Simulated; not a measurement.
# hypothetical GdMg2Pb2: which magnetic order is lowest, part 2 of 2

Does hypothetical GdMg2Pb2 prefer parallel or opposed moments?

Plane-wave spin-polarised DFT; first run at PBEsol with U = 6 eV on Gd f; each input names its own settings.

So far. Step 4 (Order 1, typed as ferro +): The run ends ferromagnetic, with moments up to 7.22 μB.

In doubt: couplings from runs with rigid moments are approximate, which bears on exchange couplings and what follows from them.

## (5) Start 2: antiferro q=(0,0,1/2) +−

Level of this step: PBEsol with U = 6 eV on Gd f; plane-wave spin-polarised DFT, collinear, default PAW files, self-consistent single point.

Wavevectors q are in fractions of the reciprocal vectors of the first cell as typed.

Now an order with opposed moments, at the same cutoff and smearing.

This order needs a doubled cell of 10 atoms.

File input.yaml:

```yaml
crystal:
  lattice:
    - [-2.18867993, 2.18867993, 6.90951152]
    - [2.18867993, -2.18867993, 6.90951152]
    - [4.37735986, 4.37735986, -13.81902304]
  atoms:
    - { symbol: Gd, position: [0.0, 0.0, 0.0], spin: 7.0 }
    - { symbol: Gd, position: [0.0, 0.0, 0.5], spin: -7.0 }
    - { symbol: Mg, position: [0.25, 0.75, 0.25] }
    - { symbol: Mg, position: [0.25, 0.75, 0.75] }
    - { symbol: Mg, position: [0.75, 0.25, 0.25] }
    - { symbol: Mg, position: [0.75, 0.25, 0.75] }
    - { symbol: Pb, position: [0.60786024, 0.60786024, 0.0] }
    - { symbol: Pb, position: [0.60786024, 0.60786024, 0.5] }
    - { symbol: Pb, position: [0.39213976, 0.39213976, 0.0] }
    - { symbol: Pb, position: [0.39213976, 0.39213976, 0.5] }
magnetization:
  spin_polarized: true
kpoints:
  mp_grid: { grid: [12, 12, 6] }
hamiltonian:
  xc: pbesol
  hubbard: { sites: [{ species: Gd, l: f, u_eff: 6.0 }] }
scf:
  occupations: { method: fermi_dirac, width: 0.1 }
  lower_state_search: "off"
checkpoint:
  write: ground.run
  compress: false
  write_wavefunctions: false
  write_every: 100000
```

Command:

```
$ dft run input.yaml --threads 2 --pin off --max-ram 5120MiB --backend cpu --events-out ev --progress --plain --runs-dir out
```

Numbers of over 12 decimals in the logs are rounded to 6 here.

Log:

```text
[...]
Crystal: 10 atoms, lattice volume = 264.790 Å³
Basis set: ecut = 420 eV, 5193 PW (Γ)
Bands: 88, of which v1, the nominal top of the filled ones, is band 66 counted from 1 (65 counted from 0)
Symmetry: 8 space group operations
[...]
k-points: 154 of 864
[...]
Starting moments: Σ|m| = 14 μB on 2 of 10 sites
Starting magnetic order: antiferromagnet; a translation exchanges its spin sublattices: spin-degenerate at every k-point
[...]
SCF iter   1: F=—  HF=-73124.969624 eV  |F-HF|=—  |Δ(HF+E_count)|=         —  Δρ=1.03e-1 (↑1.03e-1 ↓1.03e-1)  dr2=8.08e1  dr2_m=1.42e1  M=0.000 μB ∫|m|=12.482 μB  β_m=0.30  ethr=3.10e-3  ⟨swp⟩=6.6  Hψ=58444  notcnv=0  defer=75
[...]
SCF iter  18: F=-73125.736932 eV  HF=-73125.736932 eV  |F-HF|=2.47e-10  |Δ(HF+E_count)|=  8.44e-10  Δρ=1.90e-7 (↑1.90e-7 ↓1.90e-7)  dr2=5.34e-10  dr2_m=1.63e-11  M=0.000 μB ∫|m|=14.836 μB  ethr=8.48e-12  ⟨swp⟩=1.0  Hψ=37132  notcnv=0
SCF 1 converged in 18 iterations: F = -73125.736932 eV  dr2 = 5.34e-10
[...]
SCF converged after 18 iterations
[...]
the last check of whether an eigenvalue changes by more than its tolerance under the output density was not made (no_room)
Magnetization: 0.0000 μB (66.0000 up, 66.0000 down)
Absolute magnetization: 14.8417 μB (∫|ρ↑−ρ↓|, with the PAW one-centre terms)
[...]
Per-site moments (μB) at R_I (Å): [(7.201066, 1.417122), (-7.201066, 1.417122), (-7.494162257935753e-18, 1.213096), (-8.332241637837632e-16, 1.213096), (-4.599256349965641e-16, 1.213096), (-4.1300564620491795e-16, 1.213096), (0.00023302, 1.213096), (-0.00023302, 1.213096), (0.00023302, 1.213096), (-0.00023302, 1.213096)]
Free energy (F): -73125.736932 eV
[...]
Internal energy: -73125.589389 eV  (E = F + TS)
E sigma→0 (E₀):  -73125.663161 eV
Entropy (-TS):   -0.147543 eV (-14.754 meV/atom)
Fermi energy:    10.174574 eV
[...]
Occupation matrices written to <dir>
```

Elapsed: 3.4 min, on 2 threads of Arm Neoverse V2, shared host; peak memory 4.3 GiB.

Site moment by atom:

```csv
atom,site moment (μB)
Gd1,7.20
Gd2,-7.20
Mg3,0.00
Mg4,0.00
Mg5,0.00
Mg6,0.00
Pb7,0.00
Pb8,0.00
Pb9,0.00
Pb10,0.00
```

The run ends antiferromagnetic, with moments up to 7.20 μB, 1.25 meV an atom above the first run in free energy.

## (6) Start 3: antiferro q=(0,1/2,0) +−

This order needs a doubled cell of 10 atoms.

This run holds the same structure in another cell (b 7.571 → 15.142 Å, c 15.142 → 7.571 Å).

input.yaml, the sections that differ from step 5:

```yaml
crystal:
  lattice:
    - [-2.18867993, 2.18867993, 6.90951152]
    - [4.37735986, -4.37735986, 13.81902304]
    - [2.18867993, 2.18867993, -6.90951152]
  atoms:
    - { symbol: Gd, position: [0.0, 0.0, 0.0], spin: 7.0 }
    - { symbol: Gd, position: [0.0, 0.5, 0.0], spin: -7.0 }
    - { symbol: Mg, position: [0.25, 0.375, 0.5] }
    - { symbol: Mg, position: [0.25, 0.875, 0.5] }
    - { symbol: Mg, position: [0.75, 0.125, 0.5] }
    - { symbol: Mg, position: [0.75, 0.625, 0.5] }
    - { symbol: Pb, position: [0.60786024, 0.30393012, 0.0] }
    - { symbol: Pb, position: [0.60786024, 0.80393012, 0.0] }
    - { symbol: Pb, position: [0.39213976, 0.19606988, 0.0] }
    - { symbol: Pb, position: [0.39213976, 0.69606988, 0.0] }
kpoints:
  mp_grid: { grid: [12, 6, 12] }
# magnetization, hamiltonian, scf, checkpoint: as in step 5
```

Log:

```text
basis.fft_grid_basis auto: the FFT boxes are laid along the combinations [[1, 0, 1], [0, 1, 2], [0, 0, 1]] of the cell's own vectors, 4.377, 8.755 and 7.571 Å long. The dense box has 30×60×54 points. Along the cell's own vectors, as sized, it would have 54×108×54, 3.24 times as many. Of the 4 symmetry operations that the crystal satisfies within crystal.symmetry.tolerance (time reversal apart; of a slab, those that k [...]
[...]
with nothing else changed it takes a maximum of at least 5.45 GiB, with nothing to spare, and 5.99 GiB leaves up to a tenth: --max-ram 5.99GiB where that set the maximum, else more of the term that did, and with no share typed, where 5.99 GiB is over 0.88 of the host's memory or its container's limit, a share of 0.88 or more that holds the maximum too (--max-ram-frac F), where one does; The budget is ten elevenths of [...]
```

Elapsed: 8.4 s, on 2 threads; peak memory 2 GiB.

The run ended with an error.

The program's message: “Error: memory limit exceeded: the `cold-start seed` phase needs 5.44 GiB against the run's memory maximum of 5.00 GiB; largest carriers: wavefunctions 3.28 GiB, hubbard atomic tables 1.68 GiB, unmodel …”

The program's reason: memory limit exceeded: the `cold-start seed` phase needs 5.44 GiB against the run's memory maximum of 5.00 GiB.

## (7) Energies of the orders

Lowest of the starts tried; no proof of the ground state. Ranking, by row:

```csv
typed order,final state,order kept,energy over the lowest (meV an atom),energy (meV a magnetic atom),largest moment (μB),net moment (μB a cell),atoms
ferro +,ferromagnetic,yes,0,0,7.224,7.28,5
"antiferro q=(0,0,1/2) +-",antiferromagnetic,yes,1.245,6.227,7.201,0,10
```

## (8) Summary of results

```
lowest state found                : ferromagnetic (typed ferro +)
largest site moment in that state : 7.22 μB
net moment a cell in that state   : 7.28 μB
next state                        : antiferromagnetic, 6.23 meV a magnetic atom higher
```

**Reading.** Of the runs that finished, the ferromagnetic state from the start «ferro +» lies lowest, with moments up to 7.22 μB, 6.2 meV a magnetic atom below the next, an antiferromagnetic state. The moments on Gd change by no more than 1 % between the orders, so they keep their size. A coupling run on the lowest state with moments reads a negative rotation (-2.8 meV a cell at q = (0.42, 0.42, -0.42) of its cell, a point of a coarse mesh), so another order, collinear or not, may lie lower; for orders in the ranking the self-consistent energies outweigh this reading. Not in the ranking, since the run did not finish: «antiferro q=(0,1/2,0) +−». These are free energies at a smearing of 0.1 eV. Over both relaxations the volume changed by +12.2 %. The shortest Gd–Gd distance went from 4.57 to 4.38 Å.

Caveats: Only free energies at a smearing of 0.1 eV are compared; with states at the Fermi level the differences shift at zero width. Only the starts of this study were tried, which is no proof of the ground state: further patterns and wavevectors are not in the ranking. The program's own search for lower states was off in the run that this rests on. The 4f shell is half filled, so it carries no orbital moment to first order.

[Logs and program files are shortened in this print: banners, set-up blocks, solver, clock and traceback lines can be left out without a mark of their own.]

[Logs are printed without paths, hosts, clocks, repeated set-up lines and the standing remarks that a program may print on its own settings, such as how far it seeks lower states.]

[Hosts, paths, dates, database ids (printed as entryN), source tags and the programs' standing remarks are cut or masked in the printed files.]

[Where a cell is said to come from a database of computed structures, the database is the Materials Project.]
